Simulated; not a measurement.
## LiB (Imma): Grüneisen parameters

Aim: how the phonons of LiB (Imma) shift with volume, and the thermal expansion that follows.

Calculated with an electronic-structure code; DFT PBEsol, scalar-relativistic, plane waves, PAW; PAW set soft_1.

## Step 1: Set-up

It takes space group Imma (No. 74, orthorhombic). Conventional cell: a = 3.071 Å, b = 6.101 Å, c = 5.631 Å, α = 90.00°, β = 90.00°, γ = 90.00°. Li has 6 B at 2.19 to 2.50 Å nearest. B has 2 B at 1.57 Å and 6 Li at 2.19 to 2.50 Å nearest. Farther neighbours are not listed.

## Step 2: Response at finite wavevector

The cell comes from relaxations at this level that are not shown. Stability and thermal properties need the whole zone. Linear response on a 2×2×2 q mesh gives force constants as far as a supercell of that size would.

Input file input.yaml:

```yaml
crystal:
  lattice:
    - [-1.5353408356, 3.0506491224, 2.8153985722]
    - [1.5353408356, -3.0506491224, 2.8153985722]
    - [1.5353408356, 3.0506491224, -2.8153985722]
  atoms:
    - { symbol: Li, position: [0.5, 0.5, 0.0] }
    - { symbol: Li, position: [0.0, 0.5, 0.5] }
    - { symbol: B, position: [0.5283069027, 0.7783069027, 0.75] }
    - { symbol: B, position: [0.4716930973, 0.2216930973, 0.25] }
kpoints:
  mp_grid: { grid: [16, 16, 16] }
hamiltonian:
  xc: pbesol
  pseudopotentials: { kind: paw, paw: { folder: soft_1 }, xc_functional: pbe }
scf:
  occupations: { method: methfessel_paxton, width: 0.2 }
output:
  eigenvalues: true
phonons:
  method: dfpt
  qmesh: [2, 2, 2]
  temperatures: { t_max: 1000, t_step: 50 }
  qpath:
    path:
      - [[0.0, 0.0, 0.0], [0.5, -0.5, 0.5], [0.31332353, -0.31332353, 0.68667647]]
      - [[-0.31332353, 0.31332353, 0.31332353], [0.0, 0.0, 0.0], [0.46292922, 0.46292922, -0.46292922]]
      - [[0.53707078, -0.46292922, 0.46292922], [0.5, -0.5, 0.5]]
      - [[0.0, 0.0, 0.0], [0.0, 0.5, 0.0], [0.25, 0.25, 0.25], [0.5, 0.0, 0.0], [0.0, 0.0, 0.0], [0.0, 0.0, 0.5], [0.25, 0.25, 0.25]]
    npoints: 10
```

On the command line:

```sh
> dft run input.yaml --threads 4 --pin off --max-ram 10240MiB --backend cpu --events-out ev --progress --plain --runs-dir out
```

Numbers of over 12 decimals in the logs are rounded to 6 here.

Output:

```text
Warning: phonons: the dynamical matrix that this run interpolates holds no multipole term above the dipole-dipole one, and a site of this crystal is no centre of inversion, so its interpolated transverse optical and acoustic branches and sound speeds can stay off near Gamma, and the density of states and the thermodynamics with them. What a run solves at a wave vector of phonons.qpoints, Gamma apart, where the deck admits one, is free of this, and under fd what a larger phonons.supercell samples
Engine: dft, aarch64-unknown-linux-gnu
Pseudopotentials: kind: paw
Pseudopotential: Li, paw, valence charge 3, recommended cutoff 420 eV (normal), soft_1/Li.paw
Pseudopotential: B, paw, valence charge 3, recommended cutoff 420 eV (normal), soft_1/B.paw
Functional definition: PBEsol
  exchange = pbesol_x
  correlation = pbesol_c
Crystal: 4 atoms, lattice volume = 52.747 Å³
Basis set: ecut = 420 eV, 1047 PW (Γ), exchange–correlation on 60×60×60 points (8 copies of the dense FFT grid, shifted against one another)
Bands: 10, of which v1, the nominal top of the filled ones, is band 6 counted from 1 (5 counted from 0)
Symmetry: 8 space group operations
k-points: 621 of 4096
Non-local potential: Li, projectors of the file, l = 0: 3, l = 1: 2, l = 2: 1
Non-local potential: B, projectors of the file, l = 0: 2, l = 1: 2, l = 2: 1
PAW form: soft (Blöchl's): semilocal exchange-correlation on the pseudo side does not see the compensation charge
PAW frozen core: B, regenerated for the run's functional, and the local potential with it (the file was generated under x = pbe(κ = 0.804, μ = 0.219515), c = pbe(β = 0.066725))
PAW one-centre angular grid: Li, 110 points (default); XC on 64 Gauss nodes
PAW one-centre angular grid: B, 110 points (default); XC on 64 Gauss nodes
Initial density: superposition of atomic densities (chi_scale 0.1, normalization cell, long waves kept (reshape's long-wave potential 0.01 eV rms))
Initial wavefunctions: pseudopotential atomic-orbital guess
Functional: x = pbesol(κ = 0.804, μ = 0.123457), c = pbesol(β = 0.046)
SCF iter   1: F=—  HF=-713.443623 eV  |F-HF|=—  |Δ(HF+E_count)|=         —  Δρ=6.85e-2  dr2=5.14e0  ethr=3.10e-3  ⟨swp⟩=5.1  Hψ=38047  notcnv=0
preconditioner: auto → none  [insulator: Δε(μ)=0.352 eV  Ē_g=10.058 eV  σ=0.200 eV  W_gap=0.97  n_scr=6 (ndim 8)  ℏωp=14.5 eV  f_vac=0.000  D(μ)=0.03/eV (n_scr^D=0)  ε∞_Penn≈3.1]
SCF iter   2: F=—  HF=-711.631463 eV  |F-HF|=—  |Δ(HF+E_count)|=    1.81e0  S|Δr|=    0.00e0  Δρ=2.04e-2  dr2=3.08e-1  ethr=3.10e-3  ⟨swp⟩=2.9  Hψ=17450  notcnv=0
SCF iter   3: F=—  HF=-711.549978 eV  |F-HF|=—  |Δ(HF+E_count)|=   8.15e-2  S|Δr|=    0.00e0  Δρ=4.74e-3  dr2=6.57e-3  ethr=2.56e-3  ⟨swp⟩=2.2  Hψ=13302  notcnv=0
SCF iter   4: F=—  HF=-711.551831 eV  |F-HF|=—  |Δ(HF+E_count)|=   1.85e-3  S|Δr|=    0.00e0  Δρ=4.13e-4  dr2=2.79e-4  ethr=5.48e-5  ⟨swp⟩=2.1  Hψ=8484  notcnv=0
SCF iter   5: F=—  HF=-711.551812 eV  |F-HF|=—  |Δ(HF+E_count)|=   1.90e-5  S|Δr|=    0.00e0  Δρ=1.56e-4  dr2=3.04e-5  ethr=2.33e-6  ⟨swp⟩=2.0  Hψ=8205  notcnv=0
SCF iter   6: F=—  HF=-711.551814 eV  |F-HF|=—  |Δ(HF+E_count)|=   1.52e-6  S|Δr|=    0.00e0  Δρ=1.30e-5  dr2=1.56e-7  ethr=2.53e-7  ⟨swp⟩=2.0  Hψ=7609  notcnv=0
SCF iter   7: F=—  HF=-711.551813 eV  |F-HF|=—  |Δ(HF+E_count)|=   5.35e-7  S|Δr|=    0.00e0  Δρ=2.81e-6  dr2=9.55e-9  ethr=1.30e-9  ⟨swp⟩=2.1  Hψ=7592  notcnv=0
SCF iter   8: F=—  HF=-711.551813 eV  |F-HF|=—  |Δ(HF+E_count)|=   2.49e-9  S|Δr|=    0.00e0  Δρ=1.59e-7  dr2=2.09e-11  ethr=7.96e-11  ⟨swp⟩=2.3  Hψ=7770  notcnv=0
SCF iter   9: F=-711.551813 eV  HF=-711.551813 eV  |F-HF|=1.14e-13  |Δ(HF+E_count)|=  8.64e-12  S|Δr|=    0.00e0  Δρ=2.72e-8  dr2=2.47e-13  ethr=1.00e-12  ⟨swp⟩=6.2  Hψ=30842  notcnv=0
SCF 1 converged in 9 iterations: F = -711.551813 eV  dr2 = 2.47e-13
  greatest PAW one-centre occupation: 1.000 electrons in one spin orbital (limit 2), on the Li atom at site 1 (counted from 0), in its partial waves of l = 0
Initial density: read from a saved state, or passed on in memory by an earlier SCF of this step, an earlier step, the calling program or the single point that the run made first
iter 1 solved again at ethr=7.08e-8 eV; its pass at ethr=3.10e-3 eV (dr2=8.49e-6 eV) is discarded
SCF iter   1: F=—  HF=-711.551813 eV  |F-HF|=—  |Δ(HF+E_count)|=         —  Δρ=2.53e-7  dr2=7.25e-11  ethr=7.08e-8  ⟨swp⟩=3.2  Hψ=54627  notcnv=0
eigensolver tolerance schedule: the retry pair's looser diagonalisation over-reported the residual by 117197.48 of it (diagonalisation noise at an unbounded share of the residual, at the tolerance the schedule requests for it); recorded, not acted on — ethr = c·dr2/N_el stays at c = 1.0e-1
preconditioner: auto → none  [metal: Δε(μ)=0.034 eV  Ē_g=8.863 eV  σ=0.200 eV  W_gap=0.14  n_scr=6 (ndim 8)  ℏωp=14.5 eV  f_vac=0.000  D(μ)=0.14/eV (n_scr^D=0)]
SCF iter   2: F=—  HF=-711.551813 eV  |F-HF|=—  |Δ(HF+E_count)|=   1.16e-8  S|Δr|=    0.00e0  Δρ=2.75e-7  dr2=9.30e-11  ethr=1.00e-12  ⟨swp⟩=3.1  Hψ=11989  notcnv=0
SCF iter   3: F=—  HF=-711.551813 eV  |F-HF|=—  |Δ(HF+E_count)|=  2.49e-11  S|Δr|=    0.00e0  Δρ=1.39e-7  dr2=2.16e-11  ethr=1.00e-12  ⟨swp⟩=1.1  Hψ=6413  notcnv=0
SCF iter   4: F=-711.551813 eV  HF=-711.551813 eV  |F-HF|=3.52e-12  |Δ(HF+E_count)|=  5.80e-12  S|Δr|=    0.00e0  Δρ=6.85e-8  dr2=4.96e-12  ethr=1.00e-12  ⟨swp⟩=2.0  Hψ=22593  notcnv=0
SCF 2 converged in 4 iterations: F = -711.551813 eV  dr2 = 4.96e-12
phonons: the bands overlap, so this run is a metal and interpolates without the dipole-dipole term. If the crystal is really an insulator or semiconductor, its LO-TO splitting is missing
NSCF: frozen V_eff on 621 k-points
WARN: eigensolver did not converge in 125 slots of this pass, the one above among them; of largest residual over every band (k=477): 1 band(s) unlocked (lowest unlocked band 9, counted from 0; max residual 3.53e-3 eV among the unlocked bands, 3.53e-3 eV over every band); of lowest unlocked band (k=10): band 9
NSCF: frozen V_eff on 1098 k-points
DFPT response loops at q = (0, 0, 0) (fractional): preconditioner auto → Kerker (q_TF=auto, 2.132 Å⁻¹) (partly filled bands, converged f_vac=0.000); β = 1.00, the filter's whole step (`scf.mixing.beta` (0.50) is not read by the response loops under this deck's `scf.mixing.preconditioner`; to damp them name `kerker` or `kerker_dos`, under which they read `scf.mixing.beta`, and type it under 1.00, their step now; both keys bind the ground state too); Broyden in place of MSR1
NSCF: frozen V_eff on 4104 k-points
DFPT response loops at q = (0, 0, -0.5) (fractional): mixed as the last ones told, above
NSCF: frozen V_eff on 4104 k-points
DFPT response loops at q = (0, -0.5, 0) (fractional): mixed as the last ones told, above
NSCF: frozen V_eff on 2196 k-points
DFPT response loops at q = (0, -0.5, -0.5) (fractional): mixed as the last ones told, above
NSCF: frozen V_eff on 2196 k-points
DFPT response loops at q = (-0.5, -0.5, -0.5) (fractional): mixed as the last ones told, above
SCF converged after 9 iterations
Stability not checked: this state was not tested for a lower state beside it, because cold or Methfessel-Paxton smearing, or corrected tetrahedra, fill the levels in a way that the test cannot read (fill_not_monotonic; see scf.lower_state_search)
Free energy (F): -711.551813 eV
Harris-Foulkes:  -711.551813 eV  (|F-HF|=1.14e-13)
Internal energy: -711.552691 eV  (E = F + TS)
E sigma→0 (E₀):  -711.552033 eV
Entropy (-TS):   0.000878 eV (0.219 meV/atom)
Fermi energy:    2.882955 eV
--- Per-component energies (eV) ---
  E_band       = -182.252930
  E_kinetic    = 128.249930
  E_local      = -407.404427  (includes V_loc(G=0)·N_el)
  E_nonlocal   = -21.121395
  E_hartree    = 127.156105
  E_xc         = -81.239434
  E_vxc        = -97.764664  (∫ρ·V_xc dr)
  E_paw        = -195.629881  (= ΣΔE_a)
  E_vpaw       = -38.525103  (= ΣTr[D̂ρ^β])
  E_aug_tail   = 0.000523  (compensation charges beyond the density's cutoff)
  E_ewald      = -261.593532
  E_core_change = 0.029422  (= ΣΔE_core)
  E_smearing   = 0.000878  (= −TS)
  E_closure    = 0.000000  (closes the sum)
  Σ components = -711.551813   (vs F -711.551813, Δ=0.00e0)
--- Band table (eV; the first three rows and the last of 621) ---
  k-point 0: bands = ["-42.2425", "-42.2258", "-6.9661", "-0.1129", "-0.0598", "0.0638", "3.9070", "7.9081", "9.7940", "10.1579"]
  k-point 1: bands = ["-42.2420", "-42.2257", "-6.9236", "-0.2135", "-0.0710", "0.1463", "3.9706", "7.7787", "9.6795", "10.3244"]
  k-point 2: bands = ["-42.2408", "-42.2254", "-6.7966", "-0.5699", "0.0553", "0.3096", "4.1544", "7.4103", "9.3006", "9.9651"]
  k-point 620: bands = ["-42.2343", "-42.2335", "-6.7536", "-0.6583", "-0.4300", "-0.0938", "2.7353", "9.3536", "11.0332", "11.5242"]
--- Phonons (Γ-DFPT): 6 representative perturbations + reference (Σ response iterations 18) ---
  ASR residual: 1.841e-5 → 0.000e0 eV/Å²; symmetrization residual: 1.187e-7 eV/Å²
  ASR residual per site (eV/Å²): 2.15e-6 2.15e-6 1.84e-5 1.84e-5
  Γ frequencies (cm⁻¹): 0.00 0.00 0.00 214.15 220.19 229.38 249.14 526.78 557.19 577.33 577.33 1342.65
--- Phonons (arbitrary-q DFPT): 5 irreducible q on the 2×2×2 mesh ---
  q = [0.0000, 0.0000, 0.0000] (star 1, of the zone-centre solve; hermiticity 6.54e-9, symmetrization 1.32e-14): -0.00 -0.00 -0.00 214.15 220.19 229.38 249.14 526.78 557.19 577.33 577.33 1342.65
  q = [0.0000, 0.0000, -0.5000] (star 2, 6 solved perturbations in 9450 linear systems a pass and spin channel, the states on 2052 of 4096 k-point pairs; hermiticity 6.38e-9, symmetrization 1.00e-14): 199.17 199.17 283.48 283.48 324.89 324.89 434.43 434.43 591.90 591.90 1114.83 1114.83
  q = [0.0000, -0.5000, 0.0000] (star 2, 6 solved perturbations in 9450 linear systems a pass and spin channel, the states on 2052 of 4096 k-point pairs; hermiticity 8.44e-9, symmetrization 4.77e-15): 125.19 220.35 286.44 308.27 318.37 339.63 425.94 427.90 596.92 598.42 1110.20 1119.34
  q = [0.0000, -0.5000, -0.5000] (star 2, 9 solved perturbations on 1098 of 4096 k-point pairs; hermiticity 1.24e-8, symmetrization 1.45e-14): 75.97 105.16 190.19 207.82 230.39 238.25 326.08 418.73 546.78 569.99 642.77 1351.20
  q = [-0.5000, -0.5000, -0.5000] (star 1, 6 solved perturbations in 5157 linear systems a pass and spin channel, the states on 1098 of 4096 k-point pairs; hermiticity 1.13e-8, symmetrization 2.12e-14): 10.49 157.78 209.77 250.39 299.15 303.82 329.00 399.61 444.09 612.60 652.31 1340.79
  sum rule: each row above includes the acoustic sum rule's correction from the zone centre's row sums; it moved no ω² by more than (0.68 cm⁻¹)²
  mesh force constants: q→R imaginary residual 2.59e-17; ASR residual 1.841e-5 → 0.000e0 eV/Å²; symmetrization residual 7.105e-15 eV/Å²
  interpolated dispersion: 114 rows × 12 modes
  density of states and harmonic sums: on the 16×24×22 q-mesh, interpolated from the force constants of a 2×2×2 supercell (no non-analytic term)
  largest difference from the sums on the solved wave vectors: F 1.11e-2 eV, S 3.48e-5 and C_V 3.22e-5 eV/K
  zero-point energy: 0.338894 eV/cell   skipped modes (ω ≤ 0): 3   left out of the sums: 2.96e-5 of the cell's modes: C_V's classical limit lies that fraction below 3 k_B per atom; for a crystal, a wire or a layer, F and S can be off by more, and a phonons.interpolated_qmesh denser along its periods is the remedy for the sampling
```

Run time: 6.8 min. Hardware: 4 threads of Arm Neoverse V1, shared host; peak memory 2.6 GiB; 27 min of CPU time.

This step gave:

| Property | Result |
| --- | --- |
| volume per atom | 13.19 Å³ |
| gap on the k-mesh | 0 eV |
| sum-rule residual before enforcement | 1.84e-5 eV/Å² |
| lowest frequency on the path | 0 cm⁻¹ |
| point group | mmm |
| highest frequency on the path or at a solved wavevector | 1351 cm⁻¹ |
| mean frequency | 455.6 cm⁻¹ |
| highest optical mode at the zone centre (no LO-TO term) | 1343 cm⁻¹ |
| lowest optical zone-centre mode | 214.2 cm⁻¹ |
| lowest mode on the q mesh (acoustic modes at Γ apart) | 10.49 cm⁻¹ |

Frequencies (cm⁻¹) solved at each irreducible wavevector; negative means imaginary. Frequencies by wavevector, by row:

```csv
q in reciprocal lattice units,star,mode 1,mode 2,mode 3,mode 4,mode 10,mode 11,mode 12
0 0 0,1,0,0,0,214.2,577.3,577.3,1343
0 0 -0.5,2,199.2,199.2,283.5,283.5,591.9,1115,1115
0 -0.5 0,2,125.2,220.3,286.4,308.3,598.4,1110,1119
0 -0.5 -0.5,2,76,105.2,190.2,207.8,570,642.8,1351
-0.5 -0.5 -0.5,1,10.5,157.8,209.8,250.4,612.6,652.3,1341
```

Symmetry leaves 5 wavevectors to solve. The lowest mode among them, the acoustic zeros apart, lies at q = (-0.5, -0.5, -0.5) and is real, 10.5 cm⁻¹.

## Step 3: Relaxing at another volume, volume ratio 0.97

The volume is scaled by 0.97 and held, while shape and atoms relax as far as symmetry allows. The modes can then be followed against volume.

input.yaml, the sections that differ from step 2:

```yaml
crystal:
  lattice:
    - [-1.5198312819, 3.0198323779, 2.7869582584]
    - [1.5198312819, -3.0198323779, 2.7869582584]
    - [1.5198312819, 3.0198323779, -2.7869582584]
  atoms:
    - { symbol: Li, position: [0.5, 0.5, 0.0] }
    - { symbol: Li, position: [0.0, 0.5, 0.5] }
    - { symbol: B, position: [0.5283069027, 0.7783069027, 0.75] }
    - { symbol: B, position: [0.4716930973, 0.2216930973, 0.25] }
output:
  forces: true
  stress: true
  eigenvalues: true
  write_density: true
  write_potential: true
  elf: true
  volumetric_format: npy
relax:
  adjacent_minimum: "off"
  f_tol: 0.001
  max_steps: 60
  cell: { stress_tol: 0.01, fix: [volume] }
# kpoints, hamiltonian, scf: as in step 2
# phonons: removed
```

Output:

```text
[...]
Crystal: 4 atoms, lattice volume = 51.164 Å³
Basis set: ecut = 420 eV, 999 PW (Γ), exchange–correlation on 60×60×60 points (8 copies of the dense FFT grid, shifted against one another)
Bands: 10, of which v1, the nominal top of the filled ones, is band 6 counted from 1 (5 counted from 0)
Symmetry: 8 space group operations
[...]
k-points: 621 of 4096
[...]
F+E_penalty+E_count = -711.54656806 eV   max|allowed force component| = 7.226e-5 eV/Å   (the final SCF, on the basis selected at the relaxed cell)
  cell:  # Å, volume = 51.1645 Å³
    - [-1.529681, 3.029000, 2.760632]
    - [1.529681, -3.029000, 2.760632]
    - [1.529681, 3.029000, -2.760632]
  atoms:
    - { symbol: Li, position: [0.5, 0.5, 0] }
    - { symbol: Li, position: [0, 0.5, 0.5] }
    - { symbol: B, position: [0.530315, 0.780315, 0.75] }
    - { symbol: B, position: [0.469685, 0.219685, 0.25] }
[key lines of the parts left out:]
SCF converged after 5 iterations
Free energy (F): -711.546568 eV
Fermi energy:    3.014356 eV
P = ⅓ Tr σ = 1.0877 GPa (10.877 kbar)
```

It took 38 s on 4 threads; peak memory 0.65 GiB.

Relaxation path:

```
step  energy less that of the first step (eV)  largest force component (eV/Å)  pressure (GPa)  volume (Å³)
   1                                   0.0000                          0.1512            2.15        51.16
   2                                  -0.0040                          0.1073            1.53        51.16
   3                                  -0.0049                          0.0488            1.18        51.16
   4                                  -0.0051                          0.0094            1.08        51.16
   5                                  -0.0051                          0.0014            1.08        51.16
   6                                  -0.0051                          0.0000            1.09        51.16
  7*                                  -0.0052                          0.0001            1.09        51.16
```

Relaxation steps marked * repeat the geometry before them on a plane-wave basis chosen anew for their cell, so energy and pressure can jump there.

The run keeps the 8 symmetry operations that it works with, so distortions that break them were not tested.

| conventional cell, symmetrised | before | after | change |
| --- | --- | --- | --- |
| a (Å) | 3.040 | 3.059 | +0.6 % |
| b (Å) | 6.040 | 6.058 | +0.3 % |
| c (Å) | 5.574 | 5.521 | -0.9 % |
| volume (Å³/atom) | 12.79 | 12.79 | -0.0 % |

The atoms that moved most (Å, as changes of fractional coordinates times the final cell):

```csv
atom,dx,dy,dz,length
B3,0.000,0.000,0.011,0.011
B4,0.000,0.000,-0.011,0.011
```

The relaxed structure:

```cif
data_structure
_symmetry_space_group_name_H-M 'P 1'
_symmetry_Int_Tables_number 1
_cell_length_a 4.3745
_cell_length_b 4.3745
_cell_length_c 4.3745
_cell_angle_alpha 139.064
_cell_angle_beta 92.355
_cell_angle_gamma 101.740
_cell_volume 51.16
loop_
_atom_site_label
_atom_site_type_symbol
_atom_site_fract_x
_atom_site_fract_y
_atom_site_fract_z
_atom_site_occupancy
Li1 Li 0.50000 0.50000 0.00000 1
Li2 Li 0.00000 0.50000 0.50000 1
B3 B 0.53031 0.78031 0.75000 1
B4 B 0.46969 0.21969 0.25000 1
```

This step gave:

| Quantity | Value |
| --- | --- |
| pressure | 1.088 GPa |
| volume per atom | 12.79 Å³ |

ELF in the bc plane of the conventional cell at fractional x = 0.000, with atoms of Li and B within 0.2 Å of it. It is the smooth field of the valence electrons, not physical close to the nuclei.

Ten even steps from '0' (0.01) to '9' (0.92), each cell a mean:
```
22355532246666764
32122222356644665
42100012466400466
31000001356300365
10000000135533553
10000000112555521
83012103851355215
94034304981133118
41255521430011003
02555552000000000
35531355310000001
56510156531000013
56631366521111112
46765666422333322
24666664224566542
```
Columns run along b (6.1 Å), rows up along c (5.5 Å), edges of the conventional cell, whose origin can differ from the input's. Atoms in or near the plane, at fractional coordinates: Li at (0.00, 0.50), Li at (0.50, 0.50), B at (0.75, 0.78), B at (0.25, 0.22).

Electrostatic potential energy in the bc plane of the conventional cell at fractional x = 0.000, with atoms of Li and B within 0.2 Å of it. With pseudopotentials it is smooth inside the atoms' cores, unlike the true potential.

Ten even steps from '_' (-37 eV) to '@' (6 eV), each cell a mean:
```
@@@@@@@@@@@@@@@@@@@@@@@@%%%%@@@@@@
@@@@@@@@@@@@@@@@@@@@@@##====##@@@@
@@@@@@@@@@@@@@@@@@@@%%--____--%%@@
@@@@@@@@@@@@@@@@@@@@%%--____--%%@@
@@@@@@@@@@@@@@@@@@@@%%**----**%%@@
**##@@@@@@@@@@##**##%%%%%%%%%%%%##
..==%%@@@@@@%%==..--##@@@@@@@@**::
__--%%@@@@@@%%--__..**@@@@@@@@**..
--**%%@@@@@@%%**--==##@@@@@@@@##==
%%%%%%##**##%%%%%%%%@@@@@@@@@@@@%%
@@@@##::__::##@@@@@@@@@@@@@@@@@@@@
@@@@**______**@@@@@@@@@@@@@@@@@@@@
@@@@##::__::##@@@@@@@@@@@@@@@@@@@@
@@@@@@##**##@@@@@@@@@@@@@@@@@@@@@@
@@@@@@@@@@@@@@@@@@@@@@@@@@@@@@@@@@
```
Columns run along b (6.1 Å; values clipped at the 3rd and 97th percentile), rows up along c (5.5 Å), edges of the conventional cell, whose origin can differ from the input's. Atoms in or near the plane, at fractional coordinates: Li at (0.00, 0.50), Li at (0.50, 0.50), B at (0.75, 0.78), B at (0.25, 0.22).

Valence density in the bc plane of the conventional cell at fractional x = 0.000, with atoms of Li and B within 0.2 Å of it. It is the smooth field of the valence electrons, not physical close to the nuclei.

Values in e/Å³, 8 rows by 16 columns, each cell a mean:
```
0.1 0.1 0.1 0.1 0.1 0.1 0.1 0.1 0.1 0.1 0.2 0.3 0.3 0.3 0.2 0.1
0.1 0.0 0.0 0.0 0.0 0.0 0.0 0.0 0.1 0.2 0.5 0.5 0.5 0.5 0.3 0.1
0.1 0.0 0.0 0.0 0.0 0.0 0.0 0.1 0.1 0.2 0.4 0.5 0.5 0.4 0.3 0.1
4.5 0.9 0.1 0.1 0.1 0.1 0.2 2.8 4.5 0.9 0.1 0.2 0.2 0.1 0.3 2.9
2.6 0.6 0.2 0.2 0.2 0.2 0.2 1.7 2.6 0.5 0.0 0.0 0.0 0.0 0.1 1.6
0.1 0.2 0.4 0.5 0.5 0.5 0.3 0.1 0.1 0.0 0.0 0.0 0.0 0.0 0.0 0.0
0.1 0.2 0.4 0.5 0.5 0.5 0.3 0.1 0.1 0.0 0.0 0.0 0.0 0.0 0.0 0.1
0.1 0.1 0.2 0.2 0.3 0.2 0.1 0.1 0.1 0.1 0.1 0.1 0.1 0.1 0.1 0.1
```
Columns run along b (6.1 Å), rows up along c (5.5 Å), edges of the conventional cell, whose origin can differ from the input's. Atoms in or near the plane, at fractional coordinates: Li at (0.00, 0.50), Li at (0.50, 0.50), B at (0.75, 0.78), B at (0.25, 0.22).

[end of part 1 of 2]

[Logs are printed without paths, hosts, clocks, repeated set-up lines and the standing remarks that a program may print on its own settings, such as how far it seeks lower states.]

[Hosts, paths, dates, database ids (printed as entryN), source tags and the programs' standing remarks are cut or masked in the printed files.]
